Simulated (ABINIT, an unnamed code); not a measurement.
# Converging GW for BAs (P6_3mc) in ABINIT

Wanted: a converged G0W0 gap of BAs (P6_3mc), or an estimate of the limit.

Calculated with ABINIT 10.8.3; LDA and many-body steps on it, plane waves.

### Step 1. The starting structure

It takes space group P6_3mc (No. 186, hexagonal). Conventional cell: a = 3.391 Å, b = 3.391 Å, c = 5.610 Å, α = 90.00°, β = 90.00°, γ = 120.00°. B has 4 As at 2.08 to 2.10 Å nearest. Nearest to As lie 4 B at 2.08 to 2.10 Å. Farther neighbours are not listed.

Coordinates:

```cif
data_structure
_symmetry_space_group_name_H-M 'P6_3mc'
_symmetry_Int_Tables_number 186
_cell_length_a 3.3909
_cell_length_b 3.3909
_cell_length_c 5.6095
_cell_angle_alpha 90.000
_cell_angle_beta 90.000
_cell_angle_gamma 120.000
_cell_volume 55.86
loop_
_atom_site_label
_atom_site_type_symbol
_atom_site_symmetry_multiplicity
_atom_site_Wyckoff_symbol
_atom_site_fract_x
_atom_site_fract_y
_atom_site_fract_z
_atom_site_occupancy
B1 B 2 b 0.33333 0.66667 0.37468 1
As1 As 2 b 0.33333 0.66667 0.00032 1
```

The cell and positions are those that the Materials Project relaxed with its own functionals (PBE, PBE+U or r2SCAN), kept fixed. This is not the form that BAs usually takes at ambient conditions.

### Step 2. Empty states on the mesh, 3×3×2 mesh, 210 bands

This step: ABINIT 10.8.3; DFT, LDA, plane waves, norm-conserving pseudopotentials.

The sums over transitions need many empty states on a uniform mesh; this step solves for them.

run.abi reads:

```
acell 3*1.0 Angstrom
rprim 
  3.390934005812 -0.000000000003 0.000000000000
  -1.695467002904 2.936634991591 0.000000000000
  0.000000000000 0.000000000000 5.609546000000
ntypat 2
znucl 5 33
natom 4
typat 1 1 2 2
xred 
  0.333333333333 0.666666666667 0.374676000000
  0.666666666667 0.333333333333 0.874676000000
  0.333333333333 0.666666666667 0.000323000000
  0.666666666667 0.333333333333 0.500323000000
pp_dirpath "pseudos"
pseudos "B.upf, As.upf"
ecut 44
ngkpt 3 3 2
nshiftk 1
shiftk 0 0 0
kptopt 1
chksymbreak 0
iscf -2
irdden 1
istwfk *1
nband 210
nbdbuf 18
tolwfr 1e-09
nstep 60
prtvol 0
indata_prefix "in"
outdata_prefix "out"
tmpdata_prefix "tmp"
```

The run is started by

```bash
$ OMP_NUM_THREADS=1 mpirun -n 4 abinit run.abi > log
```

Numbers of over 12 decimals in the logs are rounded to 6 here.

Output:

```text
.Version 10.8.3 of ABINIT. v10.8.2 released Aug 2026.

 Symmetries : space group P6_3 m c (#186); Bravais hP (primitive hexag.)
[... echo of the input left out ...]
== DATASET  1 ==================================================================
-   mpi_nproc: 4, omp_nthreads: 1 (-1 if OMP is not activated)

--- !DatasetInfo
iteration_state: {dtset: 1, }
dimensions: {natom: 4, nkpt: 6, mband: 210, nsppol: 1, nspinor: 1, nspden: 1, mpw: 5275, }
cutoff_energies: {ecut:  44.0, pawecutdg:  -1.0, }
[...]
4.35569    4.35569    4.38228    4.39938    4.39938    4.42924    4.44271    4.44271
   4.47363    4.50687    4.50757    4.50898    4.51552    4.51596    4.51970    4.52774
   4.53227    4.55139
 prteigrs : prtvol=0 or 1, do not print more k-points.

== END DATASET(S) ==============================================================
================================================================================

 -outvars: echo values of variables after computation  --------
            nband         210
             nkpt           6
          spgroup         186
 [... the other variables as echoed above ...]

 Calculation completed.
```

Run time: 79 s. Hardware: 4 MPI ranks of Arm Neoverse V2, shared host; peak memory 0.41 GiB.

Numbers from this step:

- gap: 1.377 eV
- k of the valence top: 0, 0, 0
- k of the conduction bottom: 0.3333, 0.3333, 0
- least direct gap: 2.029 eV
- k points computed: 6
- lowest point of the top converged band, above the valence top: 104.9747 eV

On this mesh the gap is 1.377 eV.

The density comes from a self-consistent run that is not shown.

### Step 3. Screening, 3×3×2 mesh, 46 bands, screening to 76.2 eV

The RPA dielectric matrix is built and inverted for each q.

This step: RPA screening on LDA, plane waves, norm-conserving pseudopotentials.

Changes to run.abi since step 2:

```diff
@@ -22,10 +22,11 @@
 chksymbreak 0
-iscf -2
-irdden 1
 istwfk *1
-nband 210
-nbdbuf 18
-tolwfr 1e-09
-nstep 60
-prtvol 0
+occopt 1
+irdwfk 1
+optdriver 3
+nband 46
+ecuteps 2.8
+inclvkb 2
+awtr 1
+symchi 1
 indata_prefix "in"
```

Output:

```text
.Version 10.8.3 of ABINIT. v10.8.2 released Aug 2026.

 Symmetries : space group P6_3 m c (#186); Bravais hP (primitive hexag.)
[... echo of the input left out ...]
== DATASET  1 ==================================================================
-   mpi_nproc: 4, omp_nthreads: 1 (-1 if OMP is not activated)

--- !DatasetInfo
iteration_state: {dtset: 1, }
dimensions: {natom: 4, nkpt: 6, mband: 46, nsppol: 1, nspinor: 1, nspden: 1, mpw: 5275, }
cutoff_energies: {ecut:  44.0, pawecutdg:  -1.0, }
electrons: {nelect:   5.20000000E+01, charge:   0.00000000E+00, occopt:   1.00000000E+00, tsmear:   1.00000000E-02, }

 SCREENING: Calculation of the susceptibility and dielectric matrices

 Based on a program developped by R.W. Godby, V. Olevano, G. Onida, and L. Reining.
 Incorporated in ABINIT by V. Olevano, G.-M. Rignanese, and M. Torrent.
.Using double precision arithmetic ; gwpc =  8

[... cell and pseudopotentials left out ...]
--------------------------------------------------------------------------------

 ==== K-mesh for the wavefunctions ====
 Number of points in the irreducible wedge :     6
[... list of points left out ...]
 Together with 12 symmetry operations and time-reversal symmetry
 yields    18 points in the full Brillouin Zone.

 ==== Q-mesh for the screening function ====
 Number of points in the irreducible wedge :     6
[... list of points left out ...]
 Together with 12 symmetry operations and time-reversal symmetry
 yields    18 points in the full Brillouin Zone.

 setmesh: FFT mesh size selected  =    24x   24x   40
          total number of points  =        23040

 vcoul_init : cutoff-mode = AUXILIARY_FUNCTION
 q-points for optical limit:   1
     1)      0.000010    0.000020    0.000030

- screening: taking advantage of time-reversal symmetry
- Maximum band index for partially occupied states nbvw = 26
- Remaining bands to be divided among processors   nbcw = 20
- Number of bands treated by each node ~5

 Number of electrons calculated from density =   52.0000; Expected =   52.0000
 average of density, n =  0.137946
 r_s =    1.2006
 omega_plasma =   35.8270 [eV]

 calculating chi0 at frequencies [eV] :
  1    0.000000E+00    0.000000E+00
  2    0.000000E+00    3.582700E+01

--------------------------------------------------------------------------------
  q-point number  1        q = ( 0.000000, 0.000000, 0.000000) [r.l.u.]
--------------------------------------------------------------------------------
[... chi0 elements left out ...]
 For q-point:  0.000010 0.000020 0.000030
  dielectric constant =  14.1137
  dielectric constant without local fields =  15.6036

  Average fulfillment of the sum rule on Im[epsilon] for q-point    1 :     17.77  [%]
[... wings left out ...]
  q-point number  2        q = ( 0.333333, 0.000000, 0.000000) [r.l.u.]
--------------------------------------------------------------------------------
[... chi0 elements left out ...]
  Average fulfillment of the sum rule on Im[epsilon] for q-point    2 :     22.09  [%]

 [... 4 further q-points ...]
```

The job ended after 5.8 s (4 MPI ranks; peak memory 0.64 GiB).

Numbers from this step:

- ε∞ with local fields, on this mesh, along the program's q direction: 14.11
- the same without local fields: 15.60
- plasma frequency: 35.83 eV
- plane waves in the screening matrix: 97

Local fields lower ε∞ by 10 %. On a Γ-centred mesh this coarse the value itself is usually too large, while a short band sum pulls it down.

### Step 4. 46 bands, 76.2 eV

The self-energy is evaluated for the states that the input lists, and the levels follow from it, in one-shot runs by the linearised quasiparticle equation.

This step: G0W0 on LDA, plane waves, norm-conserving pseudopotentials.

Changes to run.abi since step 3:

```diff
@@ -25,8 +25,17 @@
 irdwfk 1
-optdriver 3
+optdriver 4
 nband 46
+gwcalctyp 0
+ecutsigx 44
+symsigma 1
+nkptgw 2
+kptgw 
+  0.0000000000 0.0000000000 0.0000000000
+  0.3333333333 0.3333333333 0.0000000000
+bdgw 
+  25 29
+  24 29
 ecuteps 2.8
-inclvkb 2
-awtr 1
-symchi 1
+irdscr 1
+ppmodel 1
 indata_prefix "in"
```

Output:

```text
.Version 10.8.3 of ABINIT. v10.8.2 released Aug 2026.

 Symmetries : space group P6_3 m c (#186); Bravais hP (primitive hexag.)
[... echo of the input left out ...]
== DATASET  1 ==================================================================
-   mpi_nproc: 4, omp_nthreads: 1 (-1 if OMP is not activated)

--- !DatasetInfo
iteration_state: {dtset: 1, }
dimensions: {natom: 4, nkpt: 6, mband: 46, nsppol: 1, nspinor: 1, nspden: 1, mpw: 5275, }
cutoff_energies: {ecut:  44.0, pawecutdg:  -1.0, }
electrons: {nelect:   5.20000000E+01, charge:   0.00000000E+00, occopt:   1.00000000E+00, tsmear:   1.00000000E-02, }

 SIGMA: Calculation of the GW corrections

 Based on a program developped by R.W. Godby, V. Olevano, G. Onida, and L. Reining.
 Incorporated in ABINIT by V. Olevano, G.-M. Rignanese, and M. Torrent.
.Using double precision arithmetic ; gwpc =  8

[... cell and pseudopotentials left out ...]
--------------------------------------------------------------------------------

 ==== K-mesh for the wavefunctions ====
 Number of points in the irreducible wedge :     6
[... list of points left out ...]
 Together with 12 symmetry operations and time-reversal symmetry
 yields    18 points in the full Brillouin Zone.

 ==== Q-mesh for screening function ====
 Number of points in the irreducible wedge :     6
[... list of points left out ...]
 Together with 12 symmetry operations and time-reversal symmetry
 yields    18 points in the full Brillouin Zone.

 vcoul_init : cutoff-mode = AUXILIARY_FUNCTION
 q-points for optical limit:   1
     1)      0.000010    0.000020    0.000030
 setmesh: FFT mesh size selected  =    36x   36x   64
          total number of points  =        82944

 Number of electrons calculated from density =   52.0000; Expected =   52.0000
 average of density, n =  0.137946
 r_s =    1.2006
 omega_plasma =   35.8270 [eV]

 === KS Band Gaps ===
  >>>> For spin  1
   Minimum direct gap =   2.0288 [eV], located at k-point      :   0.0000  0.0000  0.0000
   Fundamental gap    =   1.3774 [eV], Top of valence bands at :   0.0000  0.0000  0.0000
                                       Bottom of conduction at :   0.3333  0.3333  0.0000
 SIGMA fundamental parameters:
 PLASMON POLE MODEL  1
 number of plane-waves for SigmaX                 5275
 number of plane-waves for SigmaC and W             97
 number of plane-waves for wavefunctions          5275
 number of bands                                    46
 number of independent spin polarizations            1
 number of spinorial components                      1
 number of k-points in IBZ                           6
 number of q-points in IBZ                           6
 number of symmetry operations                      12
 number of k-points in BZ                           18
 number of q-points in BZ                           18
 number of frequencies for dSigma/dE                 9
 frequency step for dSigma/dE [eV]                0.25
 number of omega for Sigma on real axis              0
 max omega for Sigma on real axis  [eV]           0.00
 zcut for avoiding poles [eV]                     0.10

 EPSILON^-1 parameters (SCR file):
 dimension of the eps^-1 matrix on file             97
 dimension of the eps^-1 matrix used                97
 number of plane-waves for wavefunctions          5275
 number of bands                                    46
 number of q-points in IBZ                           6
 number of frequencies                               2
 number of real frequencies                          1
 number of imag frequencies                          1

 matrix elements of self-energy operator (all in [eV])

 Perturbative Calculation

--- !SelfEnergy_ee
iteration_state: {dtset: 1, }
kpoint     : [   0.000,    0.000,    0.000, ]
spin       : 1
KS_gap     :    2.029
QP_gap     :    2.715
Delta_QP_KS:    0.687
data: !SigmaeeData |
     Band     E0 <VxcDFT>   SigX SigC(E0)      Z dSigC/dE  Sig(E)    E-E0       E
       25   7.671 -14.446 -15.805   2.368   0.812  -0.231 -13.626   0.820   8.492
       26   7.671 -14.446 -15.805   2.368   0.812  -0.231 -13.626   0.820   8.492
       27   9.700 -13.516  -8.127  -3.528   0.810  -0.235 -12.009   1.507  11.207
       28  10.385 -12.997  -7.858  -3.107   0.817  -0.223 -11.336   1.661  12.046
       29  10.385 -12.997  -7.858  -3.107   0.817  -0.223 -11.336   1.661  12.046

--- !SelfEnergy_ee
iteration_state: {dtset: 1, }
kpoint     : [   0.333,    0.333,    0.000, ]
spin       : 1
KS_gap     :    5.814
QP_gap     :    6.549
Delta_QP_KS:    0.736
data: !SigmaeeData |
     Band     E0 <VxcDFT>   SigX SigC(E0)      Z dSigC/dE  Sig(E)    E-E0       E
       24   3.000 -12.834 -15.443   3.121   0.793  -0.260 -12.428   0.406   3.406
       25   3.000 -12.834 -15.443   3.121   0.793  -0.260 -12.428   0.406   3.406
       26   3.235 -12.875 -15.439   3.065   0.796  -0.256 -12.476   0.399   3.634
       27   9.049 -10.480  -5.915  -3.197   0.829  -0.206  -9.346   1.135  10.183
       28  13.592 -13.579  -6.965  -4.277   0.787  -0.270 -11.739   1.840  15.432
       29  13.592 -13.579  -6.965  -4.277   0.787  -0.270 -11.739   1.840  15.432

== END DATASET(S) ==============================================================
================================================================================

 -outvars: echo values of variables after computation  --------
           etotal      0.0000000000E+00
            nband          46
             nkpt           6
          spgroup         186
 [... the other variables as echoed above ...]

 Calculation completed.
```

Elapsed: 3.2 s, on 4 MPI ranks; peak memory 0.56 GiB.

This step gave:

* G0W0 gap on the points computed: 1.691 eV
* starting gap on the mesh: 1.377 eV
* k of the valence top: 0, 0, 0
* k of the conduction bottom: 0.3333, 0.3333, 0
* Z at the valence top: 0.812
* Z at the conduction bottom: 0.829
* least direct G0W0 gap on the computed points: 2.715 eV

The gap on the mesh goes from 1.38 eV to 1.69 eV, a correction of +0.31 eV.

### Step 5. Screening, 3×3×2 mesh, 94 bands, screening to 141.5 eV

This step: RPA screening on LDA, plane waves, norm-conserving pseudopotentials.

Changes to run.abi since step 4:

```diff
@@ -25,17 +25,8 @@
 irdwfk 1
-optdriver 4
-nband 46
-gwcalctyp 0
-ecutsigx 44
-symsigma 1
-nkptgw 2
-kptgw 
-  0.0000000000 0.0000000000 0.0000000000
-  0.3333333333 0.3333333333 0.0000000000
-bdgw 
-  25 29
-  24 29
-ecuteps 2.8
-irdscr 1
-ppmodel 1
+optdriver 3
+nband 94
+ecuteps 5.2
+inclvkb 2
+awtr 1
+symchi 1
 indata_prefix "in"
```

Output:

```text
.Version 10.8.3 of ABINIT. v10.8.2 released Aug 2026.

 Symmetries : space group P6_3 m c (#186); Bravais hP (primitive hexag.)
[... echo of the input left out ...]
== DATASET  1 ==================================================================
-   mpi_nproc: 4, omp_nthreads: 1 (-1 if OMP is not activated)

--- !DatasetInfo
iteration_state: {dtset: 1, }
dimensions: {natom: 4, nkpt: 6, mband: 94, nsppol: 1, nspinor: 1, nspden: 1, mpw: 5275, }
cutoff_energies: {ecut:  44.0, pawecutdg:  -1.0, }
electrons: {nelect:   5.20000000E+01, charge:   0.00000000E+00, occopt:   1.00000000E+00, tsmear:   1.00000000E-02, }

 SCREENING: Calculation of the susceptibility and dielectric matrices

 Based on a program developped by R.W. Godby, V. Olevano, G. Onida, and L. Reining.
 Incorporated in ABINIT by V. Olevano, G.-M. Rignanese, and M. Torrent.
.Using double precision arithmetic ; gwpc =  8

[... cell and pseudopotentials left out ...]
--------------------------------------------------------------------------------

 ==== K-mesh for the wavefunctions ====
 Number of points in the irreducible wedge :     6
[... list of points left out ...]
 Together with 12 symmetry operations and time-reversal symmetry
 yields    18 points in the full Brillouin Zone.

 ==== Q-mesh for the screening function ====
 Number of points in the irreducible wedge :     6
[... list of points left out ...]
 Together with 12 symmetry operations and time-reversal symmetry
 yields    18 points in the full Brillouin Zone.

 setmesh: FFT mesh size selected  =    27x   27x   48
          total number of points  =        34992

 vcoul_init : cutoff-mode = AUXILIARY_FUNCTION
 q-points for optical limit:   1
     1)      0.000010    0.000020    0.000030

- screening: taking advantage of time-reversal symmetry
- Maximum band index for partially occupied states nbvw = 26
- Remaining bands to be divided among processors   nbcw = 68
- Number of bands treated by each node ~17

 Number of electrons calculated from density =   52.0000; Expected =   52.0000
 average of density, n =  0.137946
 r_s =    1.2006
 omega_plasma =   35.8270 [eV]

 calculating chi0 at frequencies [eV] :
  1    0.000000E+00    0.000000E+00
  2    0.000000E+00    3.582700E+01

--------------------------------------------------------------------------------
  q-point number  1        q = ( 0.000000, 0.000000, 0.000000) [r.l.u.]
--------------------------------------------------------------------------------
[... chi0 elements left out ...]
 For q-point:  0.000010 0.000020 0.000030
  dielectric constant =  14.0730
  dielectric constant without local fields =  15.6358

  Average fulfillment of the sum rule on Im[epsilon] for q-point    1 :     33.11  [%]
[... wings left out ...]
  q-point number  2        q = ( 0.333333, 0.000000, 0.000000) [r.l.u.]
--------------------------------------------------------------------------------
[... chi0 elements left out ...]
  Average fulfillment of the sum rule on Im[epsilon] for q-point    2 :     35.46  [%]

 [... 4 further q-points ...]
```

It took 18 s on 4 MPI ranks; peak memory 1 GiB.

This step gave:

* ε∞ with local fields, on this mesh, along the program's q direction: 14.07
* the same without local fields: 15.64
* plasma frequency: 35.83 eV
* plane waves in the screening matrix: 233

(Continued in part 2 of 2.)

[Paths, hosts, dates, memory and timing lines, banners, echoed tables and standing remarks are left out of the program output.]

[Logs are printed without paths, hosts, clocks, repeated set-up lines and the standing remarks that a program may print on its own settings, such as how far it seeks lower states.]

[Runs of the session that timed out or met a known fault of the program may be left out.]

[Hosts, paths, dates, database ids (printed as entryN), source tags and the programs' standing remarks are cut or masked in the printed files.]

[G0W0 gaps are taken among the corrected bands and points alone; a level outside them can change the order at an edge.]

[Where the unnamed code stands beside ABINIT at settings called matched, ABINIT's density can come from a denser mesh and the files from another edition; pairs whose starting gaps differed by over 0.03 eV were left out, so agreement reads better than it is.]
